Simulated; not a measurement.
# CoSi (P2_13): pressure against volume, fitted and tested on a withheld row

The database entry behind the starting cell differs from later determinations by our own check (0.1 to 0.3 % short, probably kX units), so it need not match the best structure at ambient conditions.

System: CoSi (P2_13), 4 Si and 4 Co in the cell. From the study “CoSi (P2_13): zone-centre modes under pressure”.

Method: DFT LDA, scalar-relativistic, plane waves, PAW; PAW set soft_1. Settings shared by all rows: cutoff 420 eV. The runs are without spin polarisation, although Co often carries a moment. The PAW files were made for PBE; the program adapts parts of them to the functional of the run, but their partial waves stay those of PBE, an approximation that was not tested in this session. Only the zone centre was solved, so an instability at another wavevector cannot show here.

Each row is one cell with its response, relaxed at fixed volume as far as symmetry leaves anything free; energies are extrapolated to zero smearing, and E0 is that at rest; shape and atoms are relaxed in each cell where symmetry leaves them free; all runs use 8×8×8 k points and Methfessel-Paxton smearing of 0.2 eV.

Computed values, one withheld:

| volume (Å³/atom) | pressure (GPa) |
| --- | --- |
| 9.2624 | 34.31 |
| 9.4682 | 25.82 |
| 9.674 | ? |
| 9.8799 | 11.46 |
| 10.086 | 5.41 |
| 10.189 | 2.63 |
| 10.292 | 0.00 |
| 10.497 | -4.82 |
| 10.703 | -9.10 |
| 10.909 | -12.89 |

**Question.** What pressure should the row at volume = 9.674 Å³/atom hold? Fit a suitable law to the other rows.

**Law.** The bulk modulus is B = −dP/d ln V, and it changes with volume, so the pressure is fitted as a parabola in u = ln(V/10.189). In symbols, P = c0 + c1 u + c2 u², with pressure in GPa.

**Fit.** Least squares on 9 rows gives c0 = 2.6029, c1 = -270.119 and c2 = 646.379.

| volume (Å³/atom) | u | computed | fit | computed − fit |
| --- | --- | --- | --- | --- |
| 9.2624 | -0.095346 | 34.31 | 34.234 | 0.076 |
| 9.4682 | -0.07337 | 25.82 | 25.901 | -0.081 |
| 9.8799 | -0.030806 | 11.46 | 11.538 | -0.078 |
| 10.086 | -0.01016 | 5.41 | 5.414 | -0.004 |
| 10.189 | 0 | 2.63 | 2.603 | 0.027 |
| 10.292 | 0.010058 | 0.00 | -0.049 | 0.049 |
| 10.497 | 0.029781 | -4.82 | -4.868 | 0.048 |
| 10.703 | 0.049215 | -9.10 | -9.125 | 0.025 |
| 10.909 | 0.068279 | -12.89 | -12.827 | -0.063 |

At V = 10.189, where u = 0, the slope gives B = −dP/d ln V = 270 GPa. The fit crosses zero pressure at u = 0.00987, V = 10.29 Å³/atom.

**Prediction.** At volume = 9.674 Å³/atom, u = -0.051867, so the law predicts 18.352 GPa. The computed value is 18.24 GPa, 0.112 below the prediction (0.6 % of it). The row lies between fitted rows, so this is an interpolation. The miss is 2 times the rms residual of the fit, 0.056.

Wall times in the study that this comes from, which may hold more runs than are used here (LDA, CoSi, 8 atoms, cutoff 420 eV), all on 4 threads of Arm Neoverse V1, shared host:

| run | k-mesh | runs | wall time |
| --- | --- | --- | --- |
| cell relaxation | 4×4×4 | 1 | 6.7 s |
| cell relaxation | 8×8×8 | 2 | 21 to 26 s each |
| DFPT phonons | 8×8×8 | 10 | 1.9 to 2.2 min each |
| relaxation of atoms | 8×8×8 | 9 | 18 to 25 s each |

[Hosts, paths, dates, database ids (printed as entryN), source tags and the programs' standing remarks are cut or masked in the printed files.]
